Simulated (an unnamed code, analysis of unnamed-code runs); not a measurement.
**Charge state 0 of NV in C (Fd-3m)**

Wanted: the geometry of NV at charge 0 in C (Fd-3m), and the states that it brings. We take a cell of 216 host atoms with 1 site emptied and 1 N put on a site of the host.

Program: the unnamed code. Level of theory: plane-wave PAW DFT, PBE; relaxation and single points of a defect supercell. Results are calculated unless marked as measured.

## Step 1: Starting point

The cell holds 215 atoms: 214 C and 1 N. Cell: a = 10.715 Å, b = 10.715 Å, c = 10.715 Å, α = 90.0°, β = 90.0°, γ = 90.0°. It derives from C (space group Fd-3m). Nearest the centre at fractional (0.375, 0.375, 0.375): N105 at 0.77 Å, C78 at 1.95 Å, C16 at 1.95 Å, C31 at 1.95 Å, C108 at 1.95 Å, C106 at 1.95 Å, C107 at 1.95 Å, C82 at 2.64 Å.

Screening for the image-charge correction: ε∞ = 5.85, ε0 = 5.85, computed on the host (DFPT, PBE).

The cell's shortest repeat is 10.7 Å.

Spin is on, and the cell's moment is fixed at 1 μB.

## Step 2: Relaxation, PBE

Each atom starts 0.05 Å or so off its site in a random direction: a symmetric start keeps its symmetry, and would miss off-centre moves and Jahn–Teller distortions. Forces are taken at the zone centre alone. The electron count is odd, so at least one spin is unpaired; this run locks the moment at 1 μB.

Input file q0_M1.relax_smeared/input.yaml:

```yaml
crystal:
  lattice:
    - [3.57156234, 0.0, 0.0]
    - [0.0, 3.57156234, 0.0]
    - [0.0, 0.0, 3.57156234]
  atoms:
    - { symbol: C, position: [0.0, 0.0, 0.0] }
    - { symbol: C, position: [0.0, 0.5, 0.5] }
    - { symbol: C, position: [0.5, 0.0, 0.5] }
    - { symbol: C, position: [0.5, 0.5, 0.0] }
    - { symbol: C, position: [0.25, 0.25, 0.25] }
    - { symbol: C, position: [0.25, 0.75, 0.75] }
    - { symbol: C, position: [0.75, 0.25, 0.75] }
    - { symbol: C, position: [0.75, 0.75, 0.25] }
  supercell: [3, 3, 3]
  defects: [{ vacancy: 108 }, { substitution: { at: 104, symbol: "N" } }]
basis:
  ecutwfc: 420
  xc_grid: 2
hamiltonian:
  xc: pbe
kpoints:
  mp_grid: { grid: [1, 1, 1] }
magnetization:
  spin_polarized: true
  initial_magnetization: 1
  spin_locking: { lock_magnetization: hard }
scf:
  occupations: { method: fermi_dirac, width: 0.01 }
  max_iter: 60
output:
  forces: true
  charged_corrections:
    epsilon: 5.85
    static_epsilon: 5.85
    defect_position: [0.375, 0.375, 0.375]
relax:
  f_tol: 0.01
  max_steps: 80
  random_displacement: { amplitude: 0.05, seed: 8696 }
checkpoint:
  write: "../q0_M1.relax_smeared.run"
  compress: false
  write_wavefunctions: true
  write_every: 100000
```

Command:

```bash
$ dft run input.yaml --threads 12 --pin off --max-ram 56524MiB --backend cuda --events-out ev --progress --plain --runs-dir out --max-vram 78GiB
```

Numbers of over 12 decimals in the logs are rounded to 6 here.

Output:

```text
[... repeated set-up lines and file paths are left out, and long positions are rounded to six places ...]
Engine: dft, aarch64-unknown-linux-gnu
Pseudopotentials: kind: paw
Pseudopotential: C, paw, valence charge 4, recommended cutoff 420 eV (normal), C.paw
Pseudopotential: N, paw, valence charge 5, recommended cutoff 420 eV (normal), N.paw
Functional definition: PBE
  parameter kappa = 0.804
  parameter beta = 0.066725
  exchange = pbe_x(kappa = kappa, mu = beta*pi^2/3)
  correlation = pbe_c(beta = beta)
[...]
Crystal: 215 atoms, lattice volume = 1230.094 Å³
Basis set: ecut = 420 eV, 23871 PW (Γ), exchange–correlation on 144×144×144 points (8 copies of the dense FFT grid, shifted against one another)
Bands: 646, of which v1, the nominal top of the filled ones, is band 431 counted from 1 (430 counted from 0)
Symmetry: 1 space group operations
k-points: 1
Non-local potential: C, projectors of the file, l = 0: 2, l = 1: 2, l = 2: 1
Non-local potential: N, projectors of the file, l = 0: 2, l = 1: 2, l = 2: 1
PAW form: soft (Blöchl's): semilocal exchange-correlation on the pseudo side does not see the compensation charge
PAW one-centre angular grid: C, 110 points (default); XC on 64 Gauss nodes
PAW one-centre angular grid: N, 110 points (default); XC on 64 Gauss nodes
Initial density: superposition of atomic densities (chi_scale 0.1, normalization cell, long waves kept (reshape's long-wave potential 0.20 eV rms))
Starting moments: Σ|m| = 1 μB on 215 of 215 sites
Initial wavefunctions: pseudopotential atomic-orbital guess
[...]
Functional: x = pbe(κ = 0.804, μ = 0.219515), c = pbe(β = 0.066725)
SCF iter   1: F=—  HF=-54091.900138 eV  |F-HF|=—  |Δ(HF+E_count)|=         —  Δρ=7.04e-2 (↑7.03e-2 ↓7.04e-2)  dr2=1.75e2  dr2_m=2.80e-1  M=1.000 μB ∫|m|=1.005 μB  β_m=0.30  ethr=3.10e-3  ⟨swp⟩=6.0  Hψ=5826  notcnv=0  defer=68
preconditioner: auto → Resta (q_TF=auto, 2.571 Å⁻¹)  ε∞=4.4  [insulator: Δε(μ)=0.250 eV  Ē_g=16.937 eV  σ=0.010 eV  W_gap=1.00  n_scr=364 (ndim 8)  ℏωp=31.1 eV  f_vac=0.000  D(μ)=0.00/eV (n_scr^D=0)  ε∞_Penn≈4.4]
spin=Collinear: Resta preconditioning applied to the charge; magnetization (m = ρ↑ − ρ↓) channel mixes plain (no charge-response kernel on spin).
SCF iter   2: F=—  HF=-54065.876300 eV  |F-HF|=—  |Δ(HF+E_count)|=    2.60e1  Δρ=5.13e-2 (↑5.12e-2 ↓5.13e-2)  dr2=9.37e1  dr2_m=1.70e-1  M=1.000 μB ∫|m|=1.022 μB  β_m=0.65  ethr=3.10e-3  ⟨swp⟩=3.0  Hψ=2362  notcnv=0  defer=416
[...]
SCF iter  12: F=-54036.606174 eV  HF=-54036.606174 eV  |F-HF|=5.74e-8  |Δ(HF+E_count)|=   2.62e-7  Δρ=2.24e-6 (↑1.80e-6 ↓2.24e-6)  dr2=1.19e-7  dr2_m=1.95e-8  M=1.000 μB ∫|m|=1.731 μB  ethr=1.44e-10  ⟨swp⟩=4.0  Hψ=2911  notcnv=0
SCF 1 converged in 12 iterations: F = -54036.606174 eV  dr2 = 1.19e-7
  greatest PAW one-centre occupation: 0.793 electrons in one spin orbital (limit 2), on the N atom at site 104 (counted from 0), in its partial waves of l = 0
relax step   1: F+E_penalty+E_count = -54036.60617421 eV  Δ(F+E_penalty+E_count) = +0.000e0 eV  max|allowed force component| = 3.192e0 eV/Å  Δτ_max = 0.0000 Å  (12 SCF iters, dr2 threshold 2.50e-6 eV, accepted)
[...]
Starting moments: Σ|m| = 1 μB on 215 of 215 sites; this step starts from the density that it was given
[...]
iter 1 solved again at ethr=1.92e-4 eV; its pass at ethr=3.10e-3 eV (dr2=1.66e0 eV) is discarded
SCF iter   1: F=—  HF=-54047.064141 eV  |F-HF|=—  |Δ(HF+E_count)|=         —  Δρ=8.16e-3 (↑8.16e-3 ↓8.04e-3)  dr2=1.65e0  dr2_m=2.78e-2  M=1.000 μB ∫|m|=1.758 μB  β_m=0.30  ethr=1.92e-4  ⟨swp⟩=1.5  Hψ=6110  notcnv=0  defer=201
SCF iter   2: F=—  HF=-54046.848265 eV  |F-HF|=—  |Δ(HF+E_count)|=   2.16e-1  Δρ=5.64e-3 (↑5.64e-3 ↓5.55e-3)  dr2=7.04e-1  dr2_m=1.50e-2  M=1.000 μB ∫|m|=1.762 μB  β_m=0.58  ethr=1.92e-4  ⟨swp⟩=2.0  Hψ=947  notcnv=0  defer=201
[...]
SCF 2 converged in 8 iterations: F = -54046.710158 eV  dr2 = 3.63e-7
[...]
SCF 3 converged in 8 iterations: F = -54049.092045 eV  dr2 = 3.37e-6
[...]
SCF 4 converged in 6 iterations: F = -54049.216348 eV  dr2 = 1.09e-6
[...]
SCF 5 converged in 6 iterations: F = -54049.227134 eV  dr2 = 1.13e-7
[...]
SCF 6 converged in 7 iterations: F = -54049.227432 eV  dr2 = 1.10e-9
[...]
SCF 7 converged in 6 iterations: F = -54049.227471 eV  dr2 = 2.67e-9
[...]
SCF 8 converged in 6 iterations: F = -54049.227477 eV  dr2 = 8.64e-10
[...]
SCF converged after 6 iterations
[...]
- { symbol: C, position: [0.916844, 0.083392, 0.583212] }
    - { symbol: C, position: [0.916779, 0.249907, 0.416579] }
    - { symbol: C, position: [0.666807, 0.000201, 0.666617] }
    - { symbol: C, position: [0.666789, 0.166668, 0.833387] }
    - { symbol: C, position: [0.833475, -3.286816043356926e-5, 0.833285] }
    - { symbol: C, position: [0.833578, 0.166668, 0.666600] }
    - { symbol: C, position: [0.750089, 0.083443, 0.749899] }
    - { symbol: C, position: [0.749946, 0.249928, 0.916759] }
    - { symbol: C, position: [0.916715, 0.083206, 0.916525] }
    - { symbol: C, position: [0.916949, 0.249928, 0.749756] }
    - { symbol: C, position: [0.666507, 0.333334, 0.000326] }
    - { symbol: C, position: [0.667968, 0.499919, 0.165819] }
    - { symbol: C, position: [0.833480, 0.333190, 0.166605] }
    - { symbol: C, position: [0.833791, 0.499900, -8.429965894392967e-5] }
    - { symbol: C, position: [0.750550, 0.416560, 0.083065] }
    - { symbol: C, position: [0.750623, 0.583332, 0.250006] }
    - { symbol: C, position: [0.916893, 0.416470, 0.249990] }
    - { symbol: C, position: [0.917092, 0.583183, 0.083438] }
    - { symbol: C, position: [0.666903, 0.333851, 0.333330] }
    - { symbol: C, position: [0.667574, 0.500337, 0.500201] }
    - { symbol: C, position: [0.833669, 0.333400, 0.499947] }
    - { symbol: C, position: [0.833817, 0.499951, 0.333375] }
    - { symbol: C, position: [0.750322, 0.416828, 0.416781] }
    - { symbol: C, position: [0.750532, 0.583450, 0.583470] }
    - { symbol: C, position: [0.917062, 0.416643, 0.583303] }
    - { symbol: C, position: [0.917180, 0.583187, 0.416751] }
    - { symbol: C, position: [0.667816, 0.333540, 0.667625] }
    - { symbol: C, position: [0.667001, 0.500093, 0.833646] }
    - { symbol: C, position: [0.833633, 0.333302, 0.833443] }
    - { symbol: C, position: [0.833836, 0.500093, 0.666812] }
    - { symbol: C, position: [0.750569, 0.416858, 0.750379] }
    - { symbol: C, position: [0.750350, 0.583360, 0.916811] }
    - { symbol: C, position: [0.916796, 0.416546, 0.916607] }
    - { symbol: C, position: [0.917000, 0.583361, 0.750161] }
    - { symbol: C, position: [0.667019, 0.666701, 7.737020206023026e-5] }
    - { symbol: C, position: [0.666841, 0.833365, 0.166759] }
    - { symbol: C, position: [0.833875, 0.666591, 0.166695] }
    - { symbol: C, position: [0.833541, 0.833247, 4.438331734112759e-5] }
    - { symbol: C, position: [0.750259, 0.749947, 0.083481] }
    - { symbol: C, position: [0.749941, 0.916839, 0.250041] }
[...]
- { symbol: C, position: [0.750754, 0.750386, 0.416762] }
    - { symbol: C, position: [0.750101, 0.916813, 0.583312] }
    - { symbol: C, position: [0.917049, 0.750066, 0.583426] }
    - { symbol: C, position: [0.916818, 0.916619, 0.416580] }
    - { symbol: C, position: [0.666987, 0.666729, 0.666797] }
    - { symbol: C, position: [0.666875, 0.833414, 0.833365] }
    - { symbol: C, position: [0.833614, 0.666688, 0.833425] }
    - { symbol: C, position: [0.833555, 0.833414, 0.666686] }
    - { symbol: C, position: [0.750253, 0.750084, 0.750064] }
    - { symbol: C, position: [0.750130, 0.916672, 0.916693] }
    - { symbol: C, position: [0.916947, 0.749910, 0.916758] }
    - { symbol: C, position: [0.916883, 0.916672, 0.749940] }
```

Elapsed: 13 s, on 1 × NVIDIA GB200 with 12 threads of Arm Neoverse V2, shared host; peak memory 2 GiB; 44 s of CPU time.

The steps of the relaxation:

```
step  energy less that of the first step (eV)  largest force component (eV/Å)
   1                                   0.0000                          3.1918
   2                                 -10.1040                          1.9740
   3                                 -12.4859                          1.2602
   4                                 -12.6102                          0.2718
   5                                 -12.6210                          0.0489
   6                                 -12.6213                          0.0130
   7                                 -12.6213                          0.0047
   8                                 -12.6213                          0.0015
```

The atoms that moved most (Å, from the sites as typed, ahead of the random displacement, the mean shift of all atoms taken out):

```
atom      dx      dy      dz  length
N105  -0.080  -0.072  -0.080   0.134
C106  -0.053   0.058   0.100   0.127
C108   0.100   0.058  -0.053   0.127
C107   0.063  -0.010   0.063   0.090
 C31  -0.005  -0.045  -0.005   0.045
 C16  -0.004   0.002  -0.044   0.044
 C78  -0.044   0.002  -0.004   0.044
 C86  -0.004   0.036  -0.023   0.043
```

The largest force component ends at 0.0015 eV/Å, within the tolerance of 0.01 eV/Å. The energy fell by 12.62 eV, counted from the randomly displaced start.

The atoms nearest to the centre after the run:

```
atom  distance (Å)
N105         0.906
 C16         1.937
 C78         1.938
 C31         1.941
C107         2.037
C106         2.066
C108         2.068
 C86         2.604
 C40         2.604
 C88         2.605
C102         2.605
 C82         2.612
 C84         2.614
 C36         2.614
 C98         2.615
 C35         2.620
```

## Step 3: Single point on the relaxed structure

This run also reports how far each state near the gap is spread, and the spin density at the nuclei.

Input file q0_M1.point/input.yaml:

```yaml
crystal:
  checkpoint: "../q0_M1.relax_smeared.run"
  host: checkpoint
basis:
  ecutwfc: 420
  xc_grid: 2
hamiltonian:
  xc: pbe
kpoints:
  mp_grid: { grid: [1, 1, 1] }
magnetization:
  spin_polarized: true
  initial_magnetization: 1
  spin_locking: { lock_magnetization: hard }
scf:
  occupations: { method: fermi_dirac, width: 0.01 }
  max_iter: 60
output:
  forces: true
  eigenvalues: true
  charged_corrections:
    epsilon: 5.85
    static_epsilon: 5.85
    defect_position: [0.375, 0.375, 0.375]
  eigenstates: { localisation: true }
  populations: true
  efg: {}
  band_densities: [{ bands: [v1, v1] }, { bands: [c1, c1] }]
  write_density: true
  write_potential: true
  volumetric_format: npy
checkpoint:
  read: "../q0_M1.relax_smeared.run"
  write: "../q0_M1.point.run"
  compress: false
  write_wavefunctions: false
  write_every: 100000
```

Output:

```text
Warning: at least one further symmetry operation maps every atom of the structure, as the run holds it, onto an atom to within 2.46e-5 (fractional), and is not used: no operation is sought that the at [...]
crystal.checkpoint: the structure is that of <dir>, a `relax` run, at its step 8: its result, under pbe at a charge of 0 e; 215 atoms read, 0 with a starting moment; crystal.structure_sha256 for this  [...]
[...]
Crystal: 215 atoms, lattice volume = 1230.094 Å³
Basis set: ecut = 420 eV, 23871 PW (Γ), exchange–correlation on 144×144×144 points (8 copies of the dense FFT grid, shifted against one another)
[...]
SCF iter   1: F=—  HF=-54049.227477 eV  |F-HF|=—  |Δ(HF+E_count)|=         —  Δρ=1.97e-7 (↑1.97e-7 ↓1.78e-7)  dr2=8.68e-10  dr2_m=1.70e-10  M=1.000 μB ∫|m|=2.009 μB  β_m=0.30  ethr=1.00e-12  ⟨swp⟩=6.0 [...]
[...]
SCF iter   2: F=-54049.227477 eV  HF=-54049.227477 eV  |F-HF|=2.91e-11  |Δ(HF+E_count)|=  6.55e-11  Δρ=1.32e-7 (↑1.32e-7 ↓1.16e-7)  dr2=1.86e-10  dr2_m=1.21e-10  M=1.000 μB ∫|m|=2.009 μB  ethr=1.00e-1 [...]
SCF 1 converged in 2 iterations: F = -54049.227477 eV  dr2 = 1.86e-10
[...]
SCF converged after 2 iterations
[...]
spilling = 0.003582 (of n_electrons = 861.000000)
--- Band densities, each state counted as filled ---
[...]
```

Wall time 11 s (1 × NVIDIA GB200 with 12 threads); peak memory 1.9 GiB; 87 s of CPU time.

States next to the filling edge at the first k-point, on the run's own zero (eigenstates.tsv). The participation number counts the atoms that a state is spread over, of 215; bands count from 0.

```
spin  band  energy (eV)  occupation  participation  largest share on  share
down   424       11.777        1.00          145.4               C37   0.01
down   425       11.803        1.00          140.0               C40   0.01
down   426       12.866        1.00           80.1              C107   0.07
down   427       13.008        1.00          201.9              C108   0.01
down   428       13.022        1.00          205.0              C106   0.01
down   429       13.666        1.00           12.9              N105   0.22
down   430       15.063        0.00            8.8              C107   0.20
down   431       15.577        0.00            5.8              C106   0.29
down   432       17.298        0.00          202.2               C70   0.01
down   433       17.308        0.00          201.6              C166   0.01
down   434       17.320        0.00          194.8               C16   0.01
  up   425       11.794        1.00          141.9              C177   0.01
  up   426       12.822        1.00           66.9              N105   0.09
  up   427       12.962        1.00          169.3              C106   0.03
  up   428       13.001        1.00          190.2              C107   0.02
  up   429       13.584        1.00           14.9              N105   0.23
  up   430       14.306        1.00            6.7              C106   0.27
  up   431       14.943        0.00            4.9              C107   0.43
  up   432       17.296        0.00          202.3               C70   0.01
  up   433       17.306        0.00          201.7                C3   0.01
  up   434       17.313        0.00          193.8               C16   0.01
  up   435       17.359        0.00          194.1              C190   0.01
```

Under PBE at the zone centre alone, the highest filled state is spin up, spread over 7 of 215 atoms, and the lowest empty one, 0.64 eV above it, is spin up, spread over 5 of 215 atoms.

The largest moments in the atoms' spheres: C108 0.25, C106 0.25, C107 -0.14, C169 0.02, C44 0.02, C136 0.02 μB.

Isotropic hyperfine couplings from the contact spin densities (Fermi contact term with core polarisation, no dipolar part), the largest:

```
atom  isotope  distance from the centre (Å)  contact spin density (e/Å³)  A (MHz)
C106      13C                          2.07                         1.08    179.6
C108      13C                          2.07                         1.08    179.5
C107      13C                          2.04                       -0.587    -97.8
 C44      13C                          4.08                        0.167     27.9
C169      13C                          4.08                        0.167     27.8
C136      13C                          4.46                        0.161     26.9
C200      13C                          4.46                        0.161     26.8
 C59      13C                          4.07                        0.155     25.8
C122      13C                          4.07                        0.154     25.7
C184      13C                          4.46                      -0.0891    -14.8
```

From the caveats of place-levels on the PBE run of this state at the zone centre alone, each cut to its opening words:

- charge 0 (1 μB): its only k-point is the zone centre, where a defect's energies can be off by tenths of an eV or more

## Step 4: Results

```yaml
charge: 0
total_moment: 1.00 μB, locked in the input
energy_gained_in_the_first_finished_relaxation_of_this_state_as_set_up: 12.62 eV, from the randomly displaced start
largest_displacement_from_the_ideal_sites: 0.13 Å
atoms_nearest_to_the_centre: N 0.91, C 1.94, C 1.94, C 1.94, C 2.04, C 2.07, C 2.07 Å
highest_filled_state_at_the_first_k_point: spin up, spread over 7 of 215 atoms
lowest_empty_state_at_the_first_k_point: 0.64 eV above it, spin up, spread over 5 of 215 atoms
largest_contact_hyperfine_coupling: 180 MHz (13C, C106)
```

What this shows: At charge 0 the cell relaxes by 12.62 eV from its start (a figure that depends in part on that start) in its first finished relaxation; after the last one (PBE) atoms stand up to 0.13 Å from the ideal sites; at the first k-point the highest filled state is spread over 7 of 215 atoms and the lowest empty one lies 0.64 eV above it. place-levels (PBE) holds charge 0 at 1 μB. The energy fell by 12.621 eV from the randomly displaced start; against the sites as typed, N105 ends farthest off, by 0.13 Å, once the mean shift is taken out. Limits: PBE makes the gap too small and tends to spread out bound carriers.

[Logs are printed without paths, hosts, clocks, repeated set-up lines and the standing remarks that a program may print on its own settings, such as how far it seeks lower states.]

[Hosts, paths, dates, database ids (printed as entryN), source tags and the programs' standing remarks are cut or masked in the printed files.]

[A defect's name tells the site on which it was built; relaxed atoms can leave that site.]

[For some hosts the program warned that the k-mesh of the response run may be too coarse for force constants and the static dielectric constant; such warnings are not shown here.]
